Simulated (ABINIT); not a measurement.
# Beyond one shot: P2Ru (Pnnm), part 2 of 3

Aim: iterate the self-energy on P2Ru (Pnnm) and follow the gap from cycle to cycle.

ABINIT 10.8.3; LDA and many-body steps on it, plane waves. Known limits of the many-body steps: not at the basis limit; no spin polarisation; d states lean on the start; no spin-orbit coupling; coarse k mesh.

So far. Step 4 (G0W0): The gap on the mesh goes from 0.46 eV to 0.86 eV, a correction of +0.40 eV. Step 5 (QSGW, cycle 1): Against G0W0 in ABINIT (2×2×4 mesh, 91 bands, screening to 108.8 eV, Godby-Needs plasmon pole), the gap moves by +0.050 eV.

### Step 6. Screening, 2×2×4 mesh, 91 bands, screening to 108.8 eV

This step: RPA screening on LDA, plane waves, norm-conserving pseudopotentials.

The input, run.abi:

```
acell 3*1.0 Angstrom
rprim 
  5.116900000000 0.000000000000 0.000000000000
  0.000000000000 5.891500000000 0.000000000000
  0.000000000000 0.000000000000 2.870900000000
ntypat 2
znucl 15 44
natom 6
typat 1 1 1 1 2 2
xred 
  0.161700000000 0.372700000000 0.000000000000
  0.838300000000 0.627300000000 0.000000000000
  0.661700000000 0.127300000000 0.500000000000
  0.338300000000 0.872700000000 0.500000000000
  0.000000000000 -0.000000000000 0.000000000000
  0.500000000000 0.500000000000 0.500000000000
pp_dirpath "pseudos"
pseudos "P.upf, Ru.upf"
ecut 40
ngkpt 2 2 4
nshiftk 1
shiftk 0 0 0
kptopt 1
chksymbreak 0
istwfk *1
occopt 1
irdwfk 1
optdriver 3
nband 91
ecuteps 4
inclvkb 2
awtr 1
symchi 1
gwcalctyp 28
mbpt_sciss 0.443 eV
nqptdm 1
qptdm 
  0 0 0
indata_prefix "in"
outdata_prefix "out"
tmpdata_prefix "tmp"
```

Command:

```
$ OMP_NUM_THREADS=1 mpirun -n 8 abinit run.abi > log
```

Output:

```text
.Version 10.8.3 of ABINIT. v10.8.2 released Aug 2026.

 Symmetries : space group Pn n m (# 58); Bravais oP (primitive ortho.)
[... echo of the input left out ...]
== DATASET  1 ==================================================================
-   mpi_nproc: 8, omp_nthreads: 1 (-1 if OMP is not activated)

--- !DatasetInfo
iteration_state: {dtset: 1, }
dimensions: {natom: 6, nkpt: 12, mband: 91, nsppol: 1, nspinor: 1, nspden: 1, mpw: 7104, }
cutoff_energies: {ecut:  40.0, pawecutdg:  -1.0, }
electrons: {nelect:   5.20000000E+01, charge:   0.00000000E+00, occopt:   1.00000000E+00, tsmear:   1.00000000E-02, }

 SCREENING: Calculation of the susceptibility and dielectric matrices

 Based on a program developped by R.W. Godby, V. Olevano, G. Onida, and L. Reining.
 Incorporated in ABINIT by V. Olevano, G.-M. Rignanese, and M. Torrent.
.Using double precision arithmetic ; gwpc =  8

[... cell and pseudopotentials left out ...]
--------------------------------------------------------------------------------

 ==== K-mesh for the wavefunctions ====
 Number of points in the irreducible wedge :    12
[... list of points left out ...]
 Together with  8 symmetry operations and time-reversal symmetry
 yields    16 points in the full Brillouin Zone.

 ==== Q-mesh for the screening function ====
 Number of points in the irreducible wedge :    12
[... list of points left out ...]
 Together with  8 symmetry operations and time-reversal symmetry
 yields    16 points in the full Brillouin Zone.

 setmesh: FFT mesh size selected  =    48x   50x   30
          total number of points  =        72000

 vcoul_init : cutoff-mode = AUXILIARY_FUNCTION
 q-points for optical limit:   1
     1)      0.000010    0.000020    0.000030

 Dielectric matrix will be calculated only for some
 selected q points provided by the user through the input variables
 nqptdm and qptdm

- screening: taking advantage of time-reversal symmetry
- Maximum band index for partially occupied states nbvw = 26
- Remaining bands to be divided among processors   nbcw = 65
- Number of bands treated by each node ~8

 rdqps: reading QP wavefunctions of the previous step
        looking for file in_QPS
 file not found, 1st iteration initialized with KS eigenelements

 screening : performing a first self-consistency
 update of the energies in W by a scissor operator
 applying a scissor operator of [eV] :   0.443

 Number of electrons calculated from density =   52.0000; Expected =   52.0000
 average of density, n =  0.089034
 r_s =    1.3893
 omega_plasma =   28.7828 [eV]

 calculating chi0 at frequencies [eV] :
  1    0.000000E+00    0.000000E+00
  2    0.000000E+00    2.878283E+01

--------------------------------------------------------------------------------
  q-point number  1        q = ( 0.000000, 0.000000, 0.000000) [r.l.u.]
--------------------------------------------------------------------------------
[... chi0 elements left out ...]
 For q-point:  0.000010 0.000020 0.000030
  dielectric constant =  14.4043
  dielectric constant without local fields =  15.1496

  Average fulfillment of the sum rule on Im[epsilon] for q-point    1 :     54.58  [%]
[... wings left out ...]
== END DATASET(S) ==============================================================
================================================================================

 -outvars: echo values of variables after computation  --------
           etotal      0.0000000000E+00
            nband          91
             nkpt          12
          spgroup          58
 [... the other variables as echoed above ...]

 Calculation completed.
```

Elapsed: 11 s, on 8 MPI ranks of AMD EPYC 9R45, shared host; peak memory 4.6 GiB.

Numbers from this step:

```
ε∞ with local fields, on this mesh, along the program's q direction : 14.40
the same without local fields                                       : 15.15
plasma frequency                                                    : 28.78 eV
plane waves in the screening matrix                                 : 211
```

This screening uses the functional's bands under a rigid shift, the mean opening of the cycle before.

### Step 7. Screening, 2×2×4 mesh, 91 bands, screening to 108.8 eV

This step: RPA screening on LDA from quasiparticle energies and orbitals, plane waves, norm-conserving pseudopotentials.

Changes to run.abi since step 6:

```diff
@@ -33,7 +33,17 @@
 symchi 1
+irdqps 1
 gwcalctyp 28
-mbpt_sciss 0.443 eV
-nqptdm 1
+nqptdm 11
 qptdm 
-  0 0 0
+  0.5000000000 0.0000000000 0.0000000000
+  0.0000000000 0.5000000000 0.0000000000
+  0.5000000000 0.5000000000 0.0000000000
+  0.0000000000 0.0000000000 0.2500000000
+  0.5000000000 0.0000000000 0.2500000000
+  0.0000000000 0.5000000000 0.2500000000
+  0.5000000000 0.5000000000 0.2500000000
+  0.0000000000 0.0000000000 0.5000000000
+  0.5000000000 0.0000000000 0.5000000000
+  0.0000000000 0.5000000000 0.5000000000
+  0.5000000000 0.5000000000 0.5000000000
 indata_prefix "in"
```

The input, mrgscr.stdin:

```
2
merged
q0_SCR
out_SCR
1
```

Command:

```
$ OMP_NUM_THREADS=1 mpirun -n 8 abinit run.abi > log; mrgscr < mrgscr.stdin
```

Output:

```text
.Version 10.8.3 of ABINIT. v10.8.2 released Aug 2026.

 Symmetries : space group Pn n m (# 58); Bravais oP (primitive ortho.)
[... echo of the input left out ...]
== DATASET  1 ==================================================================
-   mpi_nproc: 8, omp_nthreads: 1 (-1 if OMP is not activated)

--- !DatasetInfo
iteration_state: {dtset: 1, }
dimensions: {natom: 6, nkpt: 12, mband: 91, nsppol: 1, nspinor: 1, nspden: 1, mpw: 7104, }
cutoff_energies: {ecut:  40.0, pawecutdg:  -1.0, }
[...]
q-point number  1        q = ( 0.500000, 0.000000, 0.000000) [r.l.u.]
--------------------------------------------------------------------------------
[... chi0 elements left out ...]
  Average fulfillment of the sum rule on Im[epsilon] for q-point    2 :     64.40  [%]

--------------------------------------------------------------------------------
  q-point number  2        q = ( 0.000000, 0.500000, 0.000000) [r.l.u.]
--------------------------------------------------------------------------------
[... chi0 elements left out ...]
  Average fulfillment of the sum rule on Im[epsilon] for q-point    3 :     66.31  [%]

 [... 9 further q-points ...]
```

Wall time 15 s (8 MPI ranks); peak memory 4.5 GiB.

Numbers from this step:

```
plasma frequency                    : 28.78 eV
plane waves in the screening matrix : 211
```

This screening reads the quasiparticle levels of the cycle before.

### Step 8. QSGW, cycle 2

The corrected levels of the last cycle go back in.

This step: QSGW on LDA, plane waves, norm-conserving pseudopotentials.

Changes to run.abi since step 7:

```diff
@@ -27,12 +27,10 @@
 irdwfk 1
-optdriver 3
+optdriver 4
 nband 91
-ecuteps 4
-inclvkb 2
-awtr 1
-symchi 1
-irdqps 1
 gwcalctyp 28
-nqptdm 11
-qptdm 
+ecutsigx 40
+symsigma 0
+nkptgw 12
+kptgw 
+  0.0000000000 0.0000000000 0.0000000000
   0.5000000000 0.0000000000 0.0000000000
@@ -48,2 +46,20 @@
   0.5000000000 0.5000000000 0.5000000000
+bdgw 
+  9 34
+  9 34
+  9 34
+  9 34
+  9 34
+  9 34
+  9 34
+  9 34
+  9 34
+  9 34
+  9 34
+  9 34
+ecuteps 4
+irdscr 1
+ppmodel 1
+irdqps 1
+rhoqpmix 0.3
 indata_prefix "in"
```

Command:

```
$ OMP_NUM_THREADS=1 mpirun -n 8 abinit run.abi > log
```

Output:

```text
.Version 10.8.3 of ABINIT. v10.8.2 released Aug 2026.

 Symmetries : space group Pn n m (# 58); Bravais oP (primitive ortho.)
[... echo of the input left out ...]
== DATASET  1 ==================================================================
-   mpi_nproc: 8, omp_nthreads: 1 (-1 if OMP is not activated)

--- !DatasetInfo
iteration_state: {dtset: 1, }
dimensions: {natom: 6, nkpt: 12, mband: 91, nsppol: 1, nspinor: 1, nspden: 1, mpw: 7104, }
cutoff_energies: {ecut:  40.0, pawecutdg:  -1.0, }
[...]
.  kptgw no:  3; Maximum DeltaE = (  -0.215  -0.000) for band index: 18
[...]
.  kptgw no: 11; Maximum DeltaE = (  -0.529  -0.000) for band index: 21
.  kptgw no: 12; Maximum DeltaE = (  -0.102   0.001) for band index: 16

== END DATASET(S) ==============================================================
================================================================================

 -outvars: echo values of variables after computation  --------
           etotal      0.0000000000E+00
            nband          91
             nkpt          12
          spgroup          58
 [... the other variables as echoed above ...]

 Calculation completed.
```

Wall time 51 s (8 MPI ranks); peak memory 6.6 GiB.

Numbers from this step:

```yaml
quasiparticle_gap_on_the_mesh: 1.103 eV
gap_of_the_density_functional_on_the_mesh: 0.4607 eV
k_of_the_valence_top: 0, 0, 0
k_of_the_conduction_bottom: 0, 0, 0.25
least_direct_quasiparticle_gap_on_the_computed_points: 1.824 eV
```

Against the cycle before, the gap moves by +0.197 eV.

### Step 9. Screening, 2×2×4 mesh, 91 bands, screening to 108.8 eV

This step: RPA screening on LDA, plane waves, norm-conserving pseudopotentials.

The input, run.abi:

```
acell 3*1.0 Angstrom
rprim 
  5.116900000000 0.000000000000 0.000000000000
  0.000000000000 5.891500000000 0.000000000000
  0.000000000000 0.000000000000 2.870900000000
ntypat 2
znucl 15 44
natom 6
typat 1 1 1 1 2 2
xred 
  0.161700000000 0.372700000000 0.000000000000
  0.838300000000 0.627300000000 0.000000000000
  0.661700000000 0.127300000000 0.500000000000
  0.338300000000 0.872700000000 0.500000000000
  0.000000000000 -0.000000000000 0.000000000000
  0.500000000000 0.500000000000 0.500000000000
pp_dirpath "pseudos"
pseudos "P.upf, Ru.upf"
ecut 40
ngkpt 2 2 4
nshiftk 1
shiftk 0 0 0
kptopt 1
chksymbreak 0
istwfk *1
occopt 1
irdwfk 1
optdriver 3
nband 91
ecuteps 4
inclvkb 2
awtr 1
symchi 1
gwcalctyp 28
mbpt_sciss 0.520 eV
nqptdm 1
qptdm 
  0 0 0
indata_prefix "in"
outdata_prefix "out"
tmpdata_prefix "tmp"
```

Output:

```text
.Version 10.8.3 of ABINIT. v10.8.2 released Aug 2026.

 Symmetries : space group Pn n m (# 58); Bravais oP (primitive ortho.)
[... echo of the input left out ...]
== DATASET  1 ==================================================================
-   mpi_nproc: 8, omp_nthreads: 1 (-1 if OMP is not activated)

--- !DatasetInfo
iteration_state: {dtset: 1, }
dimensions: {natom: 6, nkpt: 12, mband: 91, nsppol: 1, nspinor: 1, nspden: 1, mpw: 7104, }
cutoff_energies: {ecut:  40.0, pawecutdg:  -1.0, }
[...]
[... chi0 elements left out ...]
 For q-point:  0.000010 0.000020 0.000030
  dielectric constant =  14.1695
  dielectric constant without local fields =  14.8973

  Average fulfillment of the sum rule on Im[epsilon] for q-point    1 :     54.83  [%]
[... wings left out ...]
== END DATASET(S) ==============================================================
================================================================================

 -outvars: echo values of variables after computation  --------
           etotal      0.0000000000E+00
            nband          91
             nkpt          12
          spgroup          58
 [... the other variables as echoed above ...]

 Calculation completed.
```

Elapsed: 11 s, on 8 MPI ranks; peak memory 4.3 GiB.

Numbers from this step:

```yaml
eps_infinity_with_local_fields_on_this_mesh_along_the_program_s_q_direction: 14.17
the_same_without_local_fields: 14.90
plasma_frequency: 28.78 eV
plane_waves_in_the_screening_matrix: 211
```

This screening uses the functional's bands under a rigid shift, the mean opening of the cycle before.

### Step 10. Screening, 2×2×4 mesh, 91 bands, screening to 108.8 eV

This step: RPA screening on LDA from quasiparticle energies and orbitals, plane waves, norm-conserving pseudopotentials.

Changes to run.abi since step 9:

```diff
@@ -33,7 +33,17 @@
 symchi 1
+irdqps 1
 gwcalctyp 28
-mbpt_sciss 0.520 eV
-nqptdm 1
+nqptdm 11
 qptdm 
-  0 0 0
+  0.5000000000 0.0000000000 0.0000000000
+  0.0000000000 0.5000000000 0.0000000000
+  0.5000000000 0.5000000000 0.0000000000
+  0.0000000000 0.0000000000 0.2500000000
+  0.5000000000 0.0000000000 0.2500000000
+  0.0000000000 0.5000000000 0.2500000000
+  0.5000000000 0.5000000000 0.2500000000
+  0.0000000000 0.0000000000 0.5000000000
+  0.5000000000 0.0000000000 0.5000000000
+  0.0000000000 0.5000000000 0.5000000000
+  0.5000000000 0.5000000000 0.5000000000
 indata_prefix "in"
```

mrgscr.stdin is that of step 7.

Command:

```
$ OMP_NUM_THREADS=1 mpirun -n 8 abinit run.abi > log; mrgscr < mrgscr.stdin
```

Output:

```text
.Version 10.8.3 of ABINIT. v10.8.2 released Aug 2026.

 Symmetries : space group Pn n m (# 58); Bravais oP (primitive ortho.)
[... echo of the input left out ...]
== DATASET  1 ==================================================================
-   mpi_nproc: 8, omp_nthreads: 1 (-1 if OMP is not activated)

--- !DatasetInfo
iteration_state: {dtset: 1, }
dimensions: {natom: 6, nkpt: 12, mband: 91, nsppol: 1, nspinor: 1, nspden: 1, mpw: 7104, }
cutoff_energies: {ecut:  40.0, pawecutdg:  -1.0, }
[...]
q-point number  1        q = ( 0.500000, 0.000000, 0.000000) [r.l.u.]
--------------------------------------------------------------------------------
[... chi0 elements left out ...]
  Average fulfillment of the sum rule on Im[epsilon] for q-point    2 :     64.03  [%]

--------------------------------------------------------------------------------
  q-point number  2        q = ( 0.000000, 0.500000, 0.000000) [r.l.u.]
--------------------------------------------------------------------------------
[... chi0 elements left out ...]
  Average fulfillment of the sum rule on Im[epsilon] for q-point    3 :     65.88  [%]

 [... 9 further q-points ...]
```

Elapsed: 16 s, on 8 MPI ranks; peak memory 4.5 GiB.

This step gave:

| Property | Result |
| --- | --- |
| plasma frequency | 28.78 eV |
| plane waves in the screening matrix | 211 |

This screening reads the quasiparticle levels of the cycle before.

### Step 11. QSGW, cycle 3

This step: QSGW on LDA, plane waves, norm-conserving pseudopotentials.

Changes to run.abi since step 10:

```diff
@@ -27,12 +27,10 @@
 irdwfk 1
-optdriver 3
+optdriver 4
 nband 91
-ecuteps 4
-inclvkb 2
-awtr 1
-symchi 1
-irdqps 1
 gwcalctyp 28
-nqptdm 11
-qptdm 
+ecutsigx 40
+symsigma 0
+nkptgw 12
+kptgw 
+  0.0000000000 0.0000000000 0.0000000000
   0.5000000000 0.0000000000 0.0000000000
@@ -48,2 +46,20 @@
   0.5000000000 0.5000000000 0.5000000000
+bdgw 
+  9 34
+  9 34
+  9 34
+  9 34
+  9 34
+  9 34
+  9 34
+  9 34
+  9 34
+  9 34
+  9 34
+  9 34
+ecuteps 4
+irdscr 1
+ppmodel 1
+irdqps 1
+rhoqpmix 0.3
 indata_prefix "in"
```

Command:

```
$ OMP_NUM_THREADS=1 mpirun -n 8 abinit run.abi > log
```

Output:

```text
.Version 10.8.3 of ABINIT. v10.8.2 released Aug 2026.

 Symmetries : space group Pn n m (# 58); Bravais oP (primitive ortho.)
[... echo of the input left out ...]
== DATASET  1 ==================================================================
-   mpi_nproc: 8, omp_nthreads: 1 (-1 if OMP is not activated)

--- !DatasetInfo
iteration_state: {dtset: 1, }
dimensions: {natom: 6, nkpt: 12, mband: 91, nsppol: 1, nspinor: 1, nspden: 1, mpw: 7104, }
cutoff_energies: {ecut:  40.0, pawecutdg:  -1.0, }
[...]
.  kptgw no:  4; Maximum DeltaE = (  -0.126   0.000) for band index: 17
[...]
.  kptgw no: 11; Maximum DeltaE = (   0.010   0.005) for band index: 13
.  kptgw no: 12; Maximum DeltaE = (   0.021   0.002) for band index: 15

== END DATASET(S) ==============================================================
================================================================================

 -outvars: echo values of variables after computation  --------
           etotal      0.0000000000E+00
            nband          91
             nkpt          12
          spgroup          58
 [... the other variables as echoed above ...]

 Calculation completed.
```

The job ended after 53 s (8 MPI ranks; peak memory 6.6 GiB).

This step gave:

```yaml
quasiparticle_gap_on_the_mesh: 1.089 eV
gap_of_the_density_functional_on_the_mesh: 0.4607 eV
k_of_the_valence_top: 0, 0.5, 0.5
k_of_the_conduction_bottom: 0, 0, 0.25
least_direct_quasiparticle_gap_on_the_computed_points: 1.850 eV
```

Against the cycle before, the gap moves by −0.014 eV.

### Step 12. Screening, 2×2×4 mesh, 91 bands, screening to 108.8 eV

This step: RPA screening on LDA, plane waves, norm-conserving pseudopotentials.

The input, run.abi:

```
acell 3*1.0 Angstrom
rprim 
  5.116900000000 0.000000000000 0.000000000000
  0.000000000000 5.891500000000 0.000000000000
  0.000000000000 0.000000000000 2.870900000000
ntypat 2
znucl 15 44
natom 6
typat 1 1 1 1 2 2
xred 
  0.161700000000 0.372700000000 0.000000000000
  0.838300000000 0.627300000000 0.000000000000
  0.661700000000 0.127300000000 0.500000000000
  0.338300000000 0.872700000000 0.500000000000
  0.000000000000 -0.000000000000 0.000000000000
  0.500000000000 0.500000000000 0.500000000000
pp_dirpath "pseudos"
pseudos "P.upf, Ru.upf"
ecut 40
ngkpt 2 2 4
nshiftk 1
shiftk 0 0 0
kptopt 1
chksymbreak 0
istwfk *1
occopt 1
irdwfk 1
optdriver 3
nband 91
ecuteps 4
inclvkb 2
awtr 1
symchi 1
gwcalctyp 28
mbpt_sciss 0.587 eV
nqptdm 1
qptdm 
  0 0 0
indata_prefix "in"
outdata_prefix "out"
tmpdata_prefix "tmp"
```

Output:

```text
.Version 10.8.3 of ABINIT. v10.8.2 released Aug 2026.

 Symmetries : space group Pn n m (# 58); Bravais oP (primitive ortho.)
[... echo of the input left out ...]
== DATASET  1 ==================================================================
-   mpi_nproc: 8, omp_nthreads: 1 (-1 if OMP is not activated)

--- !DatasetInfo
iteration_state: {dtset: 1, }
dimensions: {natom: 6, nkpt: 12, mband: 91, nsppol: 1, nspinor: 1, nspden: 1, mpw: 7104, }
cutoff_energies: {ecut:  40.0, pawecutdg:  -1.0, }
[...]
[... chi0 elements left out ...]
 For q-point:  0.000010 0.000020 0.000030
  dielectric constant =  13.9735
  dielectric constant without local fields =  14.6866

  Average fulfillment of the sum rule on Im[epsilon] for q-point    1 :     55.04  [%]
[... wings left out ...]
== END DATASET(S) ==============================================================
================================================================================

 -outvars: echo values of variables after computation  --------
           etotal      0.0000000000E+00
            nband          91
             nkpt          12
          spgroup          58
 [... the other variables as echoed above ...]

 Calculation completed.
```

It took 11 s on 8 MPI ranks; peak memory 4.3 GiB; 90 s of CPU time.

This step gave:

- ε∞ with local fields, on this mesh, along the program's q direction: 13.97
- the same without local fields: 14.69
- plasma frequency: 28.78 eV
- plane waves in the screening matrix: 211

This screening uses the functional's bands under a rigid shift, the mean opening of the cycle before.

(Continued in part 3 of 3.)

[Paths, hosts, dates, memory and timing lines, banners, echoed tables and standing remarks are left out of the program output.]

[Logs are printed without paths, hosts, clocks, repeated set-up lines and the standing remarks that a program may print on its own settings, such as how far it seeks lower states.]

[Runs of the session that timed out or met a known fault of the program may be left out.]

[Hosts, paths, dates, database ids (printed as entryN), source tags and the programs' standing remarks are cut or masked in the printed files.]

[G0W0 gaps are taken among the corrected bands and points alone; a level outside them can change the order at an edge.]

[Where the unnamed code stands beside ABINIT at settings called matched, ABINIT's density can come from a denser mesh and the files from another edition; pairs whose starting gaps differed by over 0.03 eV were left out, so agreement reads better than it is.]
